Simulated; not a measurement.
# The vacancy V_H (site 1) in BeH2 (Ibam) at charge +1

How does the lattice of BeH2 (Ibam) respond to V_H (site 1) at charge +1, and which states lie at the filling edge? The model is a cell of 72 host atoms with 1 H taken out.

Main program and level: unnamed code; plane-wave PAW DFT, PBEsol; relaxation and single points of a defect supercell at fixed charge in a uniform background.

## (1) The structure

The cell holds 71 atoms: 24 Be and 47 H. Cell: a = 11.555 Å, b = 8.530 Å, c = 9.625 Å, α = 78.8°, β = 46.4°, γ = 54.8°. It derives from BeH2 (space group Ibam). Nearest the centre at fractional (0.751, 0.403, 0.338): Be12 at 1.43 Å, Be4 at 1.44 Å, H32 at 2.13 Å, H39 at 2.32 Å, H52 at 2.33 Å, H48 at 2.38 Å, H68 at 2.41 Å, H60 at 2.48 Å. The cell carries charge +1.

Known beforehand: the electronic dielectric constant, (3.63, 3.74, 3.59), and the static one, (4.37, 5.16, 5.26), from a response run on this crystal (DFPT, PBEsol) at that run's own cell.

The cell's shortest repeat is 8.0 Å.

## (2) Relaxing the atoms, PBEsol

Each atom starts 0.05 Å or so off its site in a random direction. Forces are taken at one point at (¼, ¼, ¼). The cell holds 1 electron fewer than the neutral one, with a uniform background that keeps it neutral on the whole.

qp1.relax/input.yaml reads:

```yaml
crystal:
  lattice:
    - [0.0, 8.75735955, 7.53777216]
    - [3.99332615, 0.0, 7.53777216]
    - [3.99332615, 8.75735955, 0.0]
  atoms:
    - { symbol: Be, position: [0.125, 0.625, 0.375] }
    - { symbol: Be, position: [0.375, 0.875, 0.625] }
    - { symbol: Be, position: [0.625, 0.125, 0.875] }
    - { symbol: Be, position: [0.875, 0.375, 0.125] }
    - { symbol: Be, position: [0.125, 0.625, 0.875] }
    - { symbol: Be, position: [0.375, 0.875, 0.125] }
    - { symbol: Be, position: [0.625, 0.125, 0.375] }
    - { symbol: Be, position: [0.875, 0.375, 0.625] }
    - { symbol: Be, position: [0.02468412, 0.47531588, 0.64340939] }
    - { symbol: Be, position: [0.27468412, 0.72531588, 0.89340939] }
    - { symbol: Be, position: [0.52468412, 0.97531588, 0.14340939] }
    - { symbol: Be, position: [0.77468412, 0.22531588, 0.39340939] }
    - { symbol: Be, position: [0.14340939, 0.35659061, 0.02468412] }
    - { symbol: Be, position: [0.39340939, 0.60659061, 0.27468412] }
    - { symbol: Be, position: [0.64340939, 0.85659061, 0.52468412] }
    - { symbol: Be, position: [0.89340939, 0.10659061, 0.77468412] }
    - { symbol: Be, position: [0.10659061, 0.89340939, 0.22531588] }
    - { symbol: Be, position: [0.35659061, 0.14340939, 0.47531588] }
    - { symbol: Be, position: [0.60659061, 0.39340939, 0.72531588] }
    - { symbol: Be, position: [0.85659061, 0.64340939, 0.97531588] }
    - { symbol: Be, position: [0.22531588, 0.77468412, 0.60659061] }
    - { symbol: Be, position: [0.47531588, 0.02468412, 0.85659061] }
    - { symbol: Be, position: [0.72531588, 0.27468412, 0.10659061] }
    - { symbol: Be, position: [0.97531588, 0.52468412, 0.35659061] }
    - { symbol: H, position: [0.16190418, 0.99209117, 0.24854513] }
    - { symbol: H, position: [0.41190418, 0.24209117, 0.49854513] }
    - { symbol: H, position: [0.66190418, 0.49209117, 0.74854513] }
    - { symbol: H, position: [0.91190418, 0.74209117, 0.99854513] }
    - { symbol: H, position: [0.00790883, 0.83809582, 0.40254049] }
    - { symbol: H, position: [0.25790883, 0.08809582, 0.65254049] }
    - { symbol: H, position: [0.50790883, 0.33809582, 0.90254049] }
    - { symbol: H, position: [0.75790883, 0.58809582, 0.15254049] }
    - { symbol: H, position: [0.24854513, 0.59745951, 0.66190418] }
    - { symbol: H, position: [0.49854513, 0.84745951, 0.91190418] }
    - { symbol: H, position: [0.74854513, 0.09745951, 0.16190418] }
    - { symbol: H, position: [0.99854513, 0.34745951, 0.41190418] }
    - { symbol: H, position: [0.09745951, 0.74854513, 0.99209117] }
    - { symbol: H, position: [0.34745951, 0.99854513, 0.24209117] }
    - { symbol: H, position: [0.59745951, 0.24854513, 0.49209117] }
    - { symbol: H, position: [0.84745951, 0.49854513, 0.74209117] }
    - { symbol: H, position: [0.21958051, 0.78041949, 0.46069034] }
    - { symbol: H, position: [0.46958051, 0.03041949, 0.71069034] }
    - { symbol: H, position: [0.71958051, 0.28041949, 0.96069034] }
    - { symbol: H, position: [0.96958051, 0.53041949, 0.21069034] }
    - { symbol: H, position: [0.21069034, 0.28930966, 0.46958051] }
    - { symbol: H, position: [0.46069034, 0.53930966, 0.71958051] }
    - { symbol: H, position: [0.71069034, 0.78930966, 0.96958051] }
    - { symbol: H, position: [0.96069034, 0.03930966, 0.21958051] }
    - { symbol: H, position: [0.03041949, 0.46958051, 0.78930966] }
    - { symbol: H, position: [0.28041949, 0.71958051, 0.03930966] }
    - { symbol: H, position: [0.53041949, 0.96958051, 0.28930966] }
    - { symbol: H, position: [0.78041949, 0.21958051, 0.53930966] }
    - { symbol: H, position: [0.03930966, 0.96069034, 0.78041949] }
    - { symbol: H, position: [0.28930966, 0.21069034, 0.03041949] }
    - { symbol: H, position: [0.53930966, 0.46069034, 0.28041949] }
    - { symbol: H, position: [0.78930966, 0.71069034, 0.53041949] }
    - { symbol: H, position: [0.15254049, 0.50145487, 0.25790883] }
    - { symbol: H, position: [0.40254049, 0.75145487, 0.50790883] }
    - { symbol: H, position: [0.65254049, 0.00145487, 0.75790883] }
    - { symbol: H, position: [0.90254049, 0.25145487, 0.00790883] }
    - { symbol: H, position: [0.00145487, 0.65254049, 0.58809582] }
    - { symbol: H, position: [0.25145487, 0.90254049, 0.83809582] }
    - { symbol: H, position: [0.50145487, 0.15254049, 0.08809582] }
    - { symbol: H, position: [0.75145487, 0.40254049, 0.33809582] }
    - { symbol: H, position: [0.24209117, 0.41190418, 0.84745951] }
    - { symbol: H, position: [0.49209117, 0.66190418, 0.09745951] }
    - { symbol: H, position: [0.74209117, 0.91190418, 0.34745951] }
    - { symbol: H, position: [0.99209117, 0.16190418, 0.59745951] }
    - { symbol: H, position: [0.08809582, 0.25790883, 0.00145487] }
    - { symbol: H, position: [0.33809582, 0.50790883, 0.25145487] }
    - { symbol: H, position: [0.58809582, 0.75790883, 0.50145487] }
    - { symbol: H, position: [0.83809582, 0.00790883, 0.75145487] }
  supercell: [1, 1, 1]
  defects: [{ vacancy: 63 }]
total_charge: 1
basis:
  ecutwfc: 420
  xc_grid: 2
hamiltonian:
  xc: pbesol
kpoints:
  mp_grid: { grid: [1, 1, 1], shift: [0.25, 0.25, 0.25] }
scf:
  occupations: { method: fixed }
  max_iter: 100
output:
  forces: true
  charged_corrections: { epsilon: [3.63, 3.74, 3.59], static_epsilon: [4.37, 5.16, 5.26] }
relax:
  f_tol: 0.02
  max_steps: 80
  random_displacement: { amplitude: 0.05, seed: 8481 }
checkpoint:
  write: "../qp1.relax.run"
  compress: false
  write_wavefunctions: true
  write_every: 100000
```

Started as:

```sh
dft run input.yaml --threads 4 --pin off --max-ram 7536MiB --backend cpu --events-out ev --progress --plain --runs-dir out
```

Numbers of over 12 decimals in the logs are rounded to 6 here.

The log of the run:

```text
[... repeated set-up lines and file paths are left out, and long positions are rounded to six places ...]
Engine: dft, x86_64-unknown-linux-gnu
Pseudopotentials: kind: paw
Pseudopotential: Be, paw, valence charge 2, recommended cutoff 420 eV (normal), Be.paw
Pseudopotential: H, paw, valence charge 1, recommended cutoff 420 eV (normal), H.paw
Functional definition: PBEsol
  exchange = pbesol_x
  correlation = pbesol_c
Crystal: 71 atoms, lattice volume = 527.207 Å³
Basis set: ecut = 420 eV, 10305 PW (Γ), exchange–correlation on 160×120×144 points (8 copies of the dense FFT grid, shifted against one another)
Bands: 118, of which v1, the nominal top of the filled ones, is band 47 counted from 1 (46 counted from 0)
Symmetry: 1 space group operations
k-points: 1
Non-local potential: Be, projectors of the file, l = 0: 2, l = 1: 2, l = 2: 1
Non-local potential: H, projectors of the file, l = 0: 2, l = 1: 1
PAW form: soft (Blöchl's): semilocal exchange-correlation on the pseudo side does not see the compensation charge
PAW frozen core: Be, regenerated for the run's functional, and the local potential with it (the file was generated under x = pbe(κ = 0.804, μ = 0.219515), c = pbe(β = 0.066725))
PAW one-centre angular grid: Be, 110 points (default); XC on 64 Gauss nodes
PAW one-centre angular grid: H, 110 points (default); XC on 64 Gauss nodes
Initial density: superposition of atomic densities (neutral atoms scaled as one to the charged cell's electrons: chi_scale 0, normalization atom), corrected by the library's trained network
Initial wavefunctions: pseudopotential atomic-orbital guess
Functional: x = pbesol(κ = 0.804, μ = 0.123457), c = pbesol(β = 0.046)
SCF iter   1: F=—  HF=-2904.907988 eV  |F-HF|=—  |Δ(HF+E_count)|=         —  Δρ=9.37e-3  dr2=9.59e-1  ethr=1.77e-3  ⟨swp⟩=6.0  Hψ=492  notcnv=0  defer=68
preconditioner: auto → Resta (q_TF=auto, 2.047 Å⁻¹)  ε∞=2.7  [insulator: Δε(μ)=2.393 eV  Ē_g=12.031 eV  n_scr=78 (ndim 8)  ℏωp=15.7 eV  f_vac=0.000  ε∞_Penn≈2.7]
SCF iter   2: F=—  HF=-2904.678723 eV  |F-HF|=—  |Δ(HF+E_count)|=   2.29e-1  Δρ=4.91e-3  dr2=1.93e-1  ethr=1.02e-3  ⟨swp⟩=2.0  Hψ=130  notcnv=0  defer=67
SCF iter   3: F=—  HF=-2904.638529 eV  |F-HF|=—  |Δ(HF+E_count)|=   4.02e-2  Δρ=9.50e-4  dr2=6.58e-3  ethr=2.05e-4  ⟨swp⟩=3.0  Hψ=84  notcnv=0  defer=69
SCF iter   4: F=—  HF=-2904.640104 eV  |F-HF|=—  |Δ(HF+E_count)|=   1.58e-3  Δρ=1.62e-4  dr2=1.74e-4  ethr=7.00e-6  ⟨swp⟩=3.0  Hψ=157  notcnv=0  defer=69
SCF iter   5: F=—  HF=-2904.640269 eV  |F-HF|=—  |Δ(HF+E_count)|=   1.64e-4  Δρ=3.15e-5  dr2=8.57e-6  ethr=1.85e-7  ⟨swp⟩=2.0  Hψ=101  notcnv=0  defer=69
SCF iter   6: F=-2904.640277 eV  HF=-2904.640277 eV  |F-HF|=2.28e-7  |Δ(HF+E_count)|=   8.51e-6  Δρ=7.16e-6  dr2=3.92e-7  ethr=9.11e-9  ⟨swp⟩=3.0  Hψ=216  notcnv=0
SCF 1 converged in 6 iterations: F = -2904.640277 eV  dr2 = 3.92e-7
  greatest PAW one-centre occupation: 0.381 electrons in one spin orbital (limit 2), on the Be atom at site 23 (counted from 0), in its partial waves of l = 0
relax step   1: F+E_penalty+E_count = -2904.64027725 eV  Δ(F+E_penalty+E_count) = +0.000e0 eV  max|allowed force component| = 2.553e0 eV/Å  Δτ_max = 0.0000 Å  (6 SCF iters, dr2 threshold 1.00e-5 eV, accepted)
[... the SCF cycles and remarks between the steps are left out from here to the last step ...]
relax step   2: F+E_penalty+E_count = -2906.04995441 eV  Δ(F+E_penalty+E_count) = -1.410e0 eV  max|allowed force component| = 1.361e0 eV/Å  Δτ_max = 0.1949 Å  (6 SCF iters, dr2 threshold 1.00e-4 eV, accepted)
relax step   3: F+E_penalty+E_count = -2906.74078758 eV  Δ(F+E_penalty+E_count) = -6.908e-1 eV  max|allowed force component| = 5.422e-1 eV/Å  Δτ_max = 0.1948 Å  (6 SCF iters, dr2 threshold 1.00e-4 eV, accepted)
relax step   4: F+E_penalty+E_count = -2907.02532098 eV  Δ(F+E_penalty+E_count) = -2.845e-1 eV  max|allowed force component| = 3.211e-1 eV/Å  Δτ_max = 0.1949 Å  (6 SCF iters, dr2 threshold 4.67e-5 eV, accepted)
relax step   5: F+E_penalty+E_count = -2907.16320744 eV  Δ(F+E_penalty+E_count) = -1.379e-1 eV  max|allowed force component| = 1.882e-1 eV/Å  Δτ_max = 0.1948 Å  (6 SCF iters, dr2 threshold 1.64e-5 eV, accepted)
relax step   6: F+E_penalty+E_count = -2907.17604130 eV  Δ(F+E_penalty+E_count) = -1.283e-2 eV  max|allowed force component| = 1.772e-1 eV/Å  Δτ_max = 0.2000 Å  (5 SCF iters, dr2 threshold 1.22e-5 eV, accepted)
relax step   7: F+E_penalty+E_count = -2907.20926033 eV  Δ(F+E_penalty+E_count) = -3.322e-2 eV  max|allowed force component| = 5.376e-2 eV/Å  Δτ_max = 0.0835 Å  (5 SCF iters, dr2 threshold 1.08e-5 eV, accepted)
relax step   8: F+E_penalty+E_count = -2907.21569077 eV  Δ(F+E_penalty+E_count) = -6.430e-3 eV  max|allowed force component| = 2.327e-2 eV/Å  Δτ_max = 0.0505 Å  (5 SCF iters, accepted)
relax step   9: F+E_penalty+E_count = -2907.21874585 eV  Δ(F+E_penalty+E_count) = -3.055e-3 eV  max|allowed force component| = 2.063e-2 eV/Å  Δτ_max = 0.0550 Å  (5 SCF iters, accepted)
SCF iter   1: F=—  HF=-2907.223858 eV  |F-HF|=—  |Δ(HF+E_count)|=         —  Δρ=2.12e-3  dr2=1.53e-2  ethr=1.76e-4  ⟨swp⟩=5.0  Hψ=278  notcnv=0  defer=69
SCF iter   2: F=—  HF=-2907.220859 eV  |F-HF|=—  |Δ(HF+E_count)|=   3.00e-3  Δρ=1.10e-3  dr2=4.04e-3  ethr=1.63e-5  ⟨swp⟩=1.0  Hψ=126  notcnv=0  defer=68
SCF iter   3: F=—  HF=-2907.219817 eV  |F-HF|=—  |Δ(HF+E_count)|=   1.04e-3  Δρ=3.72e-5  dr2=7.96e-6  ethr=4.29e-6  ⟨swp⟩=3.0  Hψ=100  notcnv=0  defer=68
SCF iter   4: F=—  HF=-2907.219842 eV  |F-HF|=—  |Δ(HF+E_count)|=   2.49e-5  Δρ=1.20e-5  dr2=6.45e-7  ethr=8.47e-9  ⟨swp⟩=2.0  Hψ=99  notcnv=0  defer=66
SCF iter   5: F=-2907.219843 eV  HF=-2907.219843 eV  |F-HF|=2.78e-8  |Δ(HF+E_count)|=   6.96e-7  Δρ=1.64e-6  dr2=2.07e-8  ethr=1.06e-10  ⟨swp⟩=4.0  Hψ=263  notcnv=0
SCF 10 converged in 5 iterations: F = -2907.219843 eV  dr2 = 2.07e-8
relax step  10: F+E_penalty+E_count = -2907.21984261 eV  Δ(F+E_penalty+E_count) = -1.097e-3 eV  max|allowed force component| = 1.502e-2 eV/Å  Δτ_max = 0.0333 Å  (5 SCF iters, accepted)
NSCF: frozen V_eff on 1 k-points
the band table was solved once a step of the walk had ended and its energy, with any forces and stress, was formed, with the checks that follow a solve (750 applications of the Hamiltonian). They found nothing against the state; [...]
SCF converged after 5 iterations
Free energy (F): -2907.219843 eV
Harris-Foulkes:  -2907.219843 eV  (|F-HF|=2.78e-8)
Internal energy: -2907.219843 eV  (E = F + TS)
E sigma→0 (E₀):  -2907.219843 eV
Fermi energy:    -1.205755 eV
--- Per-component energies (eV) ---
  E_band       = -331.941811
  E_kinetic    = 1107.525006
  E_local      = -1035.732180  (includes V_loc(G=0)·N_el)
  E_nonlocal   = 182.229051
  E_hartree    = 244.278323
  E_xc         = -864.072665
  E_vxc        = -1011.319080  (∫ρ·V_xc dr)
  E_paw        = -1397.358047  (= ΣΔE_a)
  E_vpaw       = -63.141529  (= ΣTr[D̂ρ^β])
  E_aug_tail   = -0.060128  (compensation charges beyond the density's cutoff)
  E_ewald      = -1144.257956
  E_core_change = 0.228752  (= ΣΔE_core)
  E_smearing   = -0.000000  (= −TS)
  E_closure    = 0.000000  (closes the sum)
  E_deformation_potential = 9.030537  (in the stress; not in F)
  Σ components = -2907.219843   (vs F -2907.219843, Δ=0.00e0)
--- Forces (eV/Å), atoms counted from 1 ---
  atom   1  Be     0.00034555     0.00344963     0.00125719
  atom   2  Be     0.00031567    -0.00095942     0.00042447
  [... 1 atom left out ...]
  atom   4  Be    -0.00803454    -0.00428512     0.00061827
  [... 7 atoms left out ...]
  atom  12  Be    -0.00252900     0.00048459     0.01243029
  [... 19 atoms left out ...]
  atom  32  H     -0.00455313    -0.00806236     0.01040486
  [... 6 atoms left out ...]
  atom  39  H     -0.00498858    -0.00283761    -0.00360692
  [... 6 atoms left out ...]
  atom  46  H      0.00124226    -0.00067066     0.00224322
  [... 1 atom left out ...]
  atom  48  H     -0.00179042    -0.00341481     0.00406893
  [... 3 atoms left out ...]
  atom  52  H      0.00151388    -0.00100708    -0.00334496
  [... 7 atoms left out ...]
  atom  60  H      0.00570899     0.00102050     0.00369176
  [... 7 atoms left out ...]
  atom  68  H     -0.00039354     0.00138201     0.00333894
  [... 1 atom left out ...]
  atom  70  H      0.00247421     0.00150696    -0.00066907
  [... 1 atom left out ...]
  max |Σ_I F_I| component: 7.84e-5 eV/Å
--- Charged-cell corrections in eV (Makov–Payne, q = +1.000 e, ε = [4.370, 5.160, 5.260]) ---
  F (periodic)     = -2907.219843  (uncorrected; the corrections below are reported, never added to it)
  E_corr1          = +0.519439  (monopole, q²α_M/2ε̄L, of the cell on which ε is isotropic)
  F Makov-Payne    = -2906.700404  (F + E_corr1; no measured alignment; for a localised charge, not one spread in a band: unchecked)
  no potential alignment in this run, which stands beside a crystal: run the host's input off dft write-host-input, and read the two finished runs by dft place-levels (neither reads a slab, a wire or a sheet, whose cell leaves a vacuum)
--- Band table (eV) ---
  k-point 0: bands = ["-8.0058", "-7.0719", "-6.7879", "-6.5611", [... 110 left out ...] "12.2108", "12.2627", "12.3596", "12.4153"]
--- Relaxed structure (10 steps of the walk, 10 accepted, 0 SCFs on fresh bases) ---
  F+E_penalty+E_count = -2907.21984261 eV   max|allowed force component| = 1.502e-2 eV/Å
  atoms:
    - { symbol: Be, position: [0.109686, 0.637295, 0.387173] }
    - { symbol: Be, position: [0.377664, 0.871642, 0.621000] }
    [... 1 atom left out ...]
    - { symbol: Be, position: [0.930290, 0.386743, 0.006796] }
    [... 7 atoms left out ...]
    - { symbol: Be, position: [0.798331, 0.117667, 0.435599] }
    [... 19 atoms left out ...]
    - { symbol: H, position: [0.758627, 0.592462, 0.150207] }
    [... 6 atoms left out ...]
    - { symbol: H, position: [0.608325, 0.229156, 0.501897] }
    [... 6 atoms left out ...]
    - { symbol: H, position: [0.469046, 0.535215, 0.709437] }
    [... 1 atom left out ...]
    - { symbol: H, position: [0.968453, 0.051368, 0.217086] }
    [... 3 atoms left out ...]
    - { symbol: H, position: [0.794354, 0.226806, 0.534465] }
    [... 7 atoms left out ...]
    - { symbol: H, position: [0.899473, 0.255273, -0.005432] }
    [... 7 atoms left out ...]
    - { symbol: H, position: [0.082221, 0.262395, 0.004737] }
    [... 1 atom left out ...]
    - { symbol: H, position: [0.592822, 0.755572, 0.488660] }
    [... 1 atom left out ...]
```

Run time: 20 s. Hardware: 4 threads of Intel Xeon 6975P-C (Granite Rapids), shared host; peak memory 0.82 GiB.

The steps of the relaxation:

```tsv
step	energy less that of the first step (eV)	largest force component (eV/Å)
1	0.0000	2.5528
2	-1.4097	1.3606
3	-2.1005	0.5422
4	-2.3850	0.3211
5	-2.5229	0.1882
6	-2.5358	0.1772
7	-2.5690	0.0538
8	-2.5754	0.0233
9	-2.5785	0.0206
10	-2.5796	0.0150
```

The atoms that moved most (Å, from the sites as typed, ahead of the random displacement, the mean shift of all atoms taken out):

```tsv
atom	dx	dy	dz	length
Be12	-0.269	0.576	-0.635	0.898
Be4	-0.432	-0.551	0.504	0.863
Be20	0.219	-0.031	0.106	0.245
H29	0.083	-0.225	-0.003	0.240
H49	0.129	0.049	-0.147	0.202
H39	-0.046	0.181	-0.066	0.198
H52	0.002	0.079	0.158	0.177
H35	0.018	0.144	0.099	0.175
```

The largest force component ends at 0.0150 eV/Å, within the tolerance of 0.02 eV/Å. The energy fell by 2.58 eV, counted from the randomly displaced start.

The atoms nearest to the centre after the run:

```tsv
atom	distance (Å)
H32	2.171
Be4	2.283
H48	2.299
Be12	2.319
H52	2.324
H68	2.375
H39	2.393
H46	2.435
H70	2.489
```

[end of part 1 of 2]

[Logs are printed without paths, hosts, clocks, repeated set-up lines and the standing remarks that a program may print on its own settings, such as how far it seeks lower states.]

[Hosts, paths, dates, database ids (printed as entryN), source tags and the programs' standing remarks are cut or masked in the printed files.]

[A defect's name tells the site on which it was built; relaxed atoms can leave that site.]

[For some hosts the program warned that the k-mesh of the response run may be too coarse for force constants and the static dielectric constant; such warnings are not shown here.]
